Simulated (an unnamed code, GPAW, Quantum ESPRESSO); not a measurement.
# Angle-resolved view of monolayer BaC2, part 3 of 8

How far below the vacuum do the levels of monolayer BaC2 lie, and where along the normal do they sit? Spin–orbit coupling is left out of the bands unless a step names it.

unnamed code, Quantum ESPRESSO 7.5 and GPAW 26.7.0; DFT, LDA, plane-wave PAW, default files, scalar-relativistic (the session's first sound run).

So far, gap on the k-mesh (eV): step 2 (the crystal that the slab is cut from) 1.50.

## 4. Layer-resolved bands, DOS and potential (continued)

This run's widths, added to any smearing of the DOS itself: Gaussian 0.3 eV, Lorentzian 0.05 eV. The intensity by binding energy, zero at the valence-band maximum; values in % of the maximum within 13 eV:

```
binding energy (eV)  21.2 eV  40.8 eV  1486.7 eV  5414.7 eV  9251.7 eV
                 -1    0.410    0.407     0.0211     0.0111     0.0103
                  0     64.0     63.7       3.29       1.34       1.14
                  1     20.3     18.6      0.190     0.0715     0.0613
                  2     71.0     64.5      0.985      0.518      0.526
                  3     16.7     20.5       1.72      0.558      0.396
                  4    0.327    0.362     0.0288     0.0162     0.0147
                  5    0.133    0.154     0.0191     0.0146     0.0143
                  6   0.0744   0.0986     0.0203     0.0177     0.0175
                  7   0.0483   0.0812     0.0259     0.0238     0.0238
                  8   0.0344   0.0849     0.0377     0.0355     0.0354
                  9   0.0270    0.117     0.0638     0.0605     0.0603
                 10   0.0273    0.244      0.142      0.134      0.133
                 11     2.02     10.1       4.35       3.79       3.71
                 12        -     22.2       16.7       16.2       16.1
                 13        -     43.5       28.8       27.3       27.1
                 14        -    0.433      0.330      0.321      0.320
                 15        -    0.142      0.107      0.105      0.105
                 16        -   0.0742     0.0548     0.0538     0.0542
                 17        -   0.0468     0.0341     0.0337     0.0344
                 18        -   0.0327     0.0240     0.0241     0.0250
                 19        -   0.0245     0.0186     0.0191     0.0202
                 20        -   0.0192     0.0157     0.0166     0.0181
                 21        -   0.0157     0.0145     0.0160     0.0181
                 22        -   0.0133     0.0149     0.0173     0.0202
                 23        -   0.0117     0.0175     0.0213     0.0258
                 24        -   0.0110     0.0246     0.0311     0.0388
                 25        -   0.0118     0.0444     0.0581     0.0738
                 26        -   0.0194      0.130      0.174      0.223
                 27        -    0.963       9.71       13.1       16.9
                 28        -   0.0707      0.665      0.895       1.15
```

Maxima picked by a test of local sharpness, so broad peaks and shoulders can be missing; peaks within 0.45 eV of a curve's cut are left out. Valence peaks, by row:

```
photon energy (eV)  binding energy (eV)  height (% of the maximum within 13 eV)  main shell  its share (%)
              21.2                2.681                                   68.62        C 2p          79.36
              21.2                1.481                                     100        C 2p          97.63
              21.2              0.08122                                   72.03        C 2p          88.16
              40.8                27.33                                   6.121       Ba 5s          78.75
              40.8                12.53                                     100       Ba 5p          91.84
              40.8                11.38                                   46.11        C 2s          43.84
              40.8                2.681                                   84.71        C 2p          59.08
              40.8                1.481                                   90.89        C 2p          98.71
              40.8              0.08122                                   71.71        C 2p          81.38
              1487                27.33                                   62.03       Ba 5s          99.91
              1487                12.48                                     100       Ba 5p          99.44
              1487                11.38                                   19.26       Ba 5p          79.09
              1487                2.681                                   7.139        C 2s          90.36
              5415                27.33                                   83.53       Ba 5s          99.93
              5415                12.48                                     100       Ba 5p          99.79
              5415                11.38                                   16.61       Ba 5p          92.03
              9252                27.33                                   107.8       Ba 5s          99.93
              9252                12.48                                     100       Ba 5p          99.83
              9252                11.38                                   16.25       Ba 5p          94.08
```

From the valence-band maximum. Table of planar mean, electrostatic potential by z:

z (Å), planar mean, electrostatic potential (eV) and a bar from the least value:
```
      0.0       5.30 ##############################
      0.5       5.30 ##############################
      1.0       5.30 ##############################
      1.5       5.30 ##############################
      2.0       5.30 ##############################
      2.5       5.30 ##############################
      3.0       5.30 ##############################
      3.5       5.30 ##############################
      4.0       5.30 ##############################
      4.5       5.30 ##############################
      5.0       5.28 ##############################
      5.5       5.22 ##############################
      6.0       4.98 #############################
      6.5       4.11 ###########################
      7.0       0.59 ###################
      7.5      -6.37 ##
      8.0      -6.77 #
      8.5      -7.32 
      9.0      -3.40 #########
      9.5       2.89 ########################
     10.0       4.66 ############################
     10.5       5.13 ##############################
     11.0       5.26 ##############################
     11.5       5.29 ##############################
     12.0       5.30 ##############################
     12.5       5.30 ##############################
     13.0       5.30 ##############################
     13.5       5.30 ##############################
     14.0       5.30 ##############################
     14.5       5.30 ##############################
     15.0       5.30 ##############################
     15.5       5.30 ##############################
     16.0       5.30 ##############################
```

The intensity has structure finer than the step of the table below, so its rows give means over 2 eV, whole bins alone (the curve runs from -28.8 to 1.44 eV). Peaks (eV: height): C K -11.5: 12.6, -2.7: 53.8, -1.5: 99.3, -0.1: 62.3; C K, E along x -1.5: 147; C K, E along y -1.5: 147; C K, E along z -11.5: 36.6, -2.7: 152, -0.1: 180.

Shapes are the site's partial DOS without matrix elements, which overweights lines from ligand s bands. Intensity against emission energy less the core level's binding energy, zero at the valence-band maximum; means over each step; values in % of the unpolarised maximum:

```
emission energy less the core level's binding energy (eV)      C K  C K, E along x  C K, E along y  C K, E along z
                                                      -26   0.0252          0.0331          0.0331         0.00943
                                                      -24  0.00698         0.00587         0.00587         0.00920
                                                      -22  0.00809         0.00613         0.00613          0.0120
                                                      -20   0.0105         0.00741         0.00741          0.0168
                                                      -18   0.0153         0.00969         0.00969          0.0266
                                                      -16   0.0282          0.0145          0.0145          0.0555
                                                      -14    0.958           0.129           0.129            2.62
                                                      -12     6.80            1.51            1.51            17.4
                                                      -10    0.313          0.0466          0.0466           0.845
                                                       -8   0.0744          0.0574          0.0574           0.109
                                                       -6    0.140           0.123           0.123           0.173
                                                       -4     1.50           0.538           0.538            3.44
                                                       -2     60.2            71.9            71.9            36.9
                                                        0     19.9            4.08            4.08            51.4
```

Window up to 5.0 eV. Shell moments, by row:

```
element  shell  occupied states an atom  centre of occupied part (eV)  rms width of occupied part (eV)  centre up to the window's top (eV)  rms width up to the window's top (eV)
      C     2s                    1.393                        -7.146                            5.108                              -6.518                                  5.601
      C     2p                    3.283                        -2.506                             3.44                              -1.231                                  3.956
     Ba     5s                    1.963                        -27.34                          0.08648                              -27.34                                0.08648
     Ba     6s                    0.432                        -3.411                            5.973                               1.335                                  4.997
     Ba     5p                    5.906                        -12.41                           0.4359                              -12.41                                 0.4359
     Ba     6p                  0.08092                        -1.478                           0.4664                              -1.173                                  1.319
     Ba    5d*                   0.2613                        -1.685                            2.264                               3.616                                  1.412
```

Broadened DOS, unweighted empty DOS against E, zero at the valence-band maximum; read off at these points:

E (eV), broadened DOS, unweighted empty DOS (states/eV/cell) and a bar:
```
    -0.96       0.00 
    -0.86       0.00 
    -0.66       0.00 
    -0.56       0.00 
    -0.36       0.00 
    -0.26       0.00 
    -0.06       0.00 
     0.04       0.00 
     0.24       0.00 
     0.34       0.00 
     0.54       0.00 
     0.64       0.00 
     0.84       0.00 
     0.94       0.00 
     1.04       0.00 
     1.24       0.00 
     1.34       0.00 
     1.54       0.00 
     1.64       0.00 
     1.84       0.01 
     1.94       0.04 
     2.14       0.21 #
     2.24       0.38 ##
     2.44       0.95 ######
     2.54       1.28 #######
     2.64       1.55 #########
     2.84       1.75 ##########
     2.94       1.81 ###########
     3.14       2.29 #############
     3.24       2.66 ################
     3.44       3.37 ####################
     3.54       3.78 ######################
     3.74       4.74 ############################
     3.84       5.06 ##############################
     3.94       5.14 ##############################
     4.04       4.96 #############################
     4.14       4.57 ###########################
     4.34       3.63 #####################
     4.44       3.28 ###################
```

Recipe: projected DOS times atomic cross section and asymmetry factor (unpolarised light, 54.7° from the beam), occupied states only, Fermi edge at 300 K, a Lorentzian width of 0.05 eV growing by 0 eV per eV of binding energy, and a resolution of 0.3 eV. Each atom is damped by exp[−depth/(λ cos θ)], θ = 45° from the normal, λ from the universal curve. Curves are cut 10 eV under the photon energy, above any shell that the free atom's threshold puts out of reach, or at the lower edge of the window: 11.2 eV at 21.2 eV, 28.8 eV at 40.8 eV, 28.8 eV at 1486.7 eV, 28.8 eV at 5414.7 eV and 28.8 eV at 9251.7 eV. A star in tables and legends marks shells that hold the states left over by the projection (1.5 % of the filled ones), a stand-in for orbitals that the files don't project on. Matrix elements of the solid and inelastic losses aren't modelled, nor non-dipole terms, which matter above 3 keV.

Share of each shell in the spectrum's area (%), by photon energy:

```
 shell  21.2 eV  40.8 eV  1486.7 eV  5414.7 eV  9251.7 eV
  C 2s      4.7     15.8        7.3        2.3        1.5
  C 2p     91.8     56.2        0.5        0.0        0.0
 Ba 5s      0.0      0.8       23.3       30.7       36.6
 Ba 5p      0.0     26.2       67.3       65.9       60.9
Ba 5d*      3.4      0.9        1.0        0.4        0.2
```

Cross sections used, in Mb an electron:

```
 shell  21.2 eV  40.8 eV  1486.7 eV  5414.7 eV  9251.7 eV
  C 2s     0.58     0.56     3.1e-4     6.8e-6     1.3e-6
  C 2p      2.7     0.84     9.8e-6     5.9e-8     6.5e-9
 Ba 5s        -    0.039     0.0014     1.3e-4     4.4e-5
 Ba 5p        -     0.44     0.0014     9.2e-5     2.4e-5
Ba 5d*      2.4     0.35     4.6e-4     1.1e-5     1.8e-6
```

Regions along c: top from 9.3 to 12.8 Å, middle from 7.5 to 8.7 Å.

States with weight above 0.08 nearest the zero at M of the zone, within the window kept, -2.8 to 5.5 eV (levels that the program groups as degenerate share a row):

```
E (eV)  weight, total  weight, top  weight, middle
 -2.50           1.00         0.20            0.12
 -1.28           2.00         0.09            1.15
 -0.02           1.00         0.21            0.24
  2.41           2.00         0.41            0.37
  4.35           1.00         0.35            0.14
```

States with weight above 0.08 nearest the zero at Γ of the zone, within the window kept, -2.8 to 5.5 eV (levels that the program groups as degenerate share a row):

```
E (eV)  weight, total  weight, top  weight, middle
 -2.67           1.00         0.20            0.11
 -1.12           2.00         0.07            1.16
 -0.59           1.00         0.24            0.24
  2.43           1.00         0.05            0.64
  3.60           1.00         0.32            0.20
  4.00           2.00         0.32            0.45
  4.54           1.00         0.40            0.03
  4.84           1.00         0.12            0.41
  5.34           1.00         0.03            0.70
  5.37           1.00         0.10            0.03
```

States with weight above 0.08 nearest the zero at X of the zone, within the window kept, -2.8 to 5.5 eV (levels that the program groups as degenerate share a row):

```
E (eV)  weight, total  weight, top  weight, middle
 -2.78           1.00         0.20            0.12
 -2.31           1.00         0.05            0.57
 -1.83           1.00         0.04            0.59
  0.00           1.00         0.23            0.21
  3.74           1.00         0.37            0.13
  4.05           1.00         0.26            0.14
  4.51           1.00         0.20            0.18
  4.96           1.00         0.04            0.66
  5.17           1.00         0.15            0.24
  5.49           1.00         0.13            0.28
```

The largest force component on a free atom is 0.003 eV/Å, so the atoms are at rest for these settings too.

The run (unnamed code, SCF, states at listed k-points, fields at the nuclei and DOS, LDA, BaC2, 3 atoms, k-mesh 6×6×1, cutoff 420 eV) took 5.2 s on 8 threads of Arm Neoverse N1, shared host.

(Part 3 of 8 ends here.)

[Logs are printed without paths, hosts, clocks, repeated set-up lines and the standing remarks that a program may print on its own settings, such as how far it seeks lower states.]

[Hosts, paths, dates, database ids (printed as entryN), source tags and the programs' standing remarks are cut or masked in the printed files.]

[Maps of the electrostatic potential energy from the unnamed code leave out the sawtooth potential of an applied field or a dipole correction, so their vacuum need not be flat; work functions include it.]
